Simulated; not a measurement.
# Sr2CaMoO6: spectral function in the small cell's zone, part 4 of 4

How much of the parent's band structure survives the superstructure in Sr2CaMoO6?

DFT, LDA, plane-wave PAW, default files, scalar-relativistic (the session's first sound run).

So far, gap on the k-mesh (eV): step 2 (effective bands, LDA) 1.90; step 3 (with spin–orbit coupling, LDA spin-orbit) 1.89.

## 4. Other settings: basis.ecutwfc = "700 eV" (continued)

Level of this step: DFT, LDA, plane-wave PAW, default files, scalar-relativistic; changed: basis.ecutwfc = "700 eV".

A(k,E), total over k along the path and E. Zero: valence-band maximum.

Ten even steps from '0' (0.01 eV⁻¹) to '9' (4.17 eV⁻¹), each cell a mean:
```
02512261015566235632
25000006260000000000
50000001500000000000
00000000000000000000
02222220012000222012
41111113431232111311
00000000000000000000
00000000000011000100
64323224633666413663
87566669884212485136
56643465565101356013
23331243233101333011
01223211012323222233
22255532224899642985
00101000000000001001
00000000000000000000
00000000000000000000
00000000000000000000
00000000000000000000
00000000000000000000
00000000000000000000
00000000000000000000
```
Columns: k along the path (Å⁻¹) from 0 to 5.69 (not evenly spaced); rows upwards: E (eV) from -10.7 to 6.34.

Peaks of A(k,E) at the labelled points: for each region the eleven nearest the zero at most, each over 6 % of that point's highest, and the highest may be left out; weight and spread sum the levels within three half widths or 0.3 eV, so near peaks share levels. Peaks of the spectral function:

```
point  weight on  E (eV)  A (1/eV)  weight near the peak  rms spread of levels (eV)
    Γ      total   -4.12     1.782                 1.158                      0.171
    Γ      total   -2.12     5.839                  2.67                          0
    Γ      total   -1.02     6.363                 2.801                          0
    Γ      total    -0.4     5.792                 2.723                      0.108
    Γ      total     2.1     3.682                 1.708                          0
    Γ      total    4.32     2.505                 0.986                          0
    Γ      total     4.8     4.419                 1.992                          0
    X      total   -4.54     1.558                 0.904                      0.164
    X      total   -4.18     1.008                 0.904                      0.164
    X      total   -3.72     2.192                 1.356                      0.203
    X      total    -3.3     1.352                 1.356                      0.203
    X      total   -2.16     4.988                 2.569                      0.064
    X      total    -1.6     2.948                 2.315                      0.212
    X      total   -1.16     3.343                 1.577                      0.104
    X      total   -0.58     3.879                 1.676                          0
    X      total     1.9     1.253                 0.552                          0
    X      total    3.06     2.241                 1.032                          0
    X      total    6.14     3.639                 2.198                      0.099
    M      total   -4.52     3.212                 2.096                      0.167
    M      total    -4.2     2.302                 2.096                      0.167
    M      total   -3.72     2.734                 1.644                      0.203
    M      total    -3.3     1.566                 1.644                      0.203
    M      total   -2.12     1.165                 0.431                      0.048
    M      total   -1.38     4.643                 3.478                       0.15
    M      total   -1.14     4.359                 3.423                      0.145
    M      total    -0.6     1.264                 0.324                          0
    M      total   -0.06     2.181                 0.933                          0
    M      total     1.9     1.025                 0.448                          0
    M      total    3.06     2.096                 0.968                          0
    R      total   -4.06     7.439                 4.842                      0.164
    R      total   -2.12     0.816                  0.33                          0
    R      total      -1     0.657                 0.199                          0
    R      total       0     6.097                 3.277                      0.145
    R      total     2.1     2.786                 1.292                          0
    R      total    6.06     6.264                 2.947                          0
```

Edge weights, by row:

```csv
state (among the solved points),E (eV),k1,k2,k3,weight
valence top,0,0.5,0.5,0.5,0.932
valence top,0,0,0,0,0.068
conduction bottom,1.9,0,0.5,0,0.552
conduction bottom,1.9,0.5,0,0.5,0.448
```

Levels are drawn here with a half width of 0.15 eV, so heights of A(k,E) don't compare between steps with other widths.

Side by side:

```csv
quantity,this run,base run,difference
gap on the k-mesh (eV),1.9004,1.8999,5.6e-4
```

The gap on the k-mesh moves by 0.00 eV at most against the base run, so this change doesn't matter for them.

## 5. Summary of results

```
least gap of the main run, on its meshes and path                                                       : 1.90 eV
valence top among the solved points                                                                     : 0.00 eV, weight 0.93 at (0.50, 0.50, 0.50) of the small cell's zone
conduction bottom among the solved points                                                               : 1.90 eV, weight 0.55 at (0.00, 0.00, 0.50) of the small cell's zone
weight of the stored levels near the edges (6 eV each way at most) held by levels of under half a state : 17 %, in 9.0 levels a point
strongest listed peak within 13 eV of the zero, at 1486.7 eV                                            : 4.0 eV binding, mostly Mo 4d
strongest listed peak within 13 eV of the zero, at 21.2 eV                                              : 4.0 eV binding, mostly O 2p
Mo 4d centre of the filled part                                                                         : -5.88 eV (4.1 states an atom)
```

What this shows: In Sr2CaMoO6, 60 % of the unfolded weight of the stored levels near the edges (6 eV each way at most) lies in levels of weight 0.8 or more, which follow one band of the small cell, and 17 % in levels under 0.5; close or degenerate levels can share a band's weight without a visible splitting, and the cell has a gap of 1.90 eV. At 21.2 eV the valence spectrum has its highest listed peaks within 10.8 eV at 0.8 eV (O 2p), 1.5 eV (O 2p), 2.1 eV (O 2p), 3.0 eV (O 2p) and 4.0 eV (O 2p). At 1486.7 eV the valence spectrum has its highest listed peak within 13 eV at 4.0 eV (Mo 4d), and the deeper Sr 4p line at 15.5 eV is higher still (without the spin–orbit splitting that a measurement shows). The shell named is the one with most of the intensity, cross sections included, not always the one with most states there. With spin-orbit coupling on, the gap stays within 0.02 eV. The structure comes from a computed Materials Project entry, not from a measurement. Semilocal Kohn–Sham gaps are too small. The cell isn't relaxed at this level (forces up to 0.76 eV/Å). The small cell is a construct: the lattice that results if the sites told apart by the superstructure are taken as alike. No such crystal need exist. Point labels of the unfolded spectra are those of the small cell's ideal zone; band tables of other cells use their own zones, and a strained cell shifts the points a little. In an ordered cell, fractional weights come from the new period, which folds the small cell's bands onto each other and mixes them.

Wall times in the study that this comes from, which may hold more runs than are used here (Sr2CaMoO6, 10 atoms, k-mesh 6×6×6), all on 4 threads of Intel Xeon Platinum 8488C (Sapphire Rapids), shared host:

| run | level | cutoff | dense mesh | wall time |
| --- | --- | --- | --- | --- |
| SCF, states at listed k-points, bands and DOS | LDA | 420 eV | 8×8×8 | 11 s |
| SCF and states at listed k-points | LDA, spin-orbit | 420 eV | – | 60 s |
| SCF and states at listed k-points (altered settings) | LDA | 700 eV | – | 5.5 s |

[Logs are printed without paths, hosts, clocks, repeated set-up lines and the standing remarks that a program may print on its own settings, such as how far it seeks lower states.]

[Hosts, paths, dates, database ids (printed as entryN), source tags and the programs' standing remarks are cut or masked in the printed files.]

[Maps of the electrostatic potential energy from the program leave out the sawtooth potential of an applied field or a dipole correction, so their vacuum need not be flat; work functions include it.]
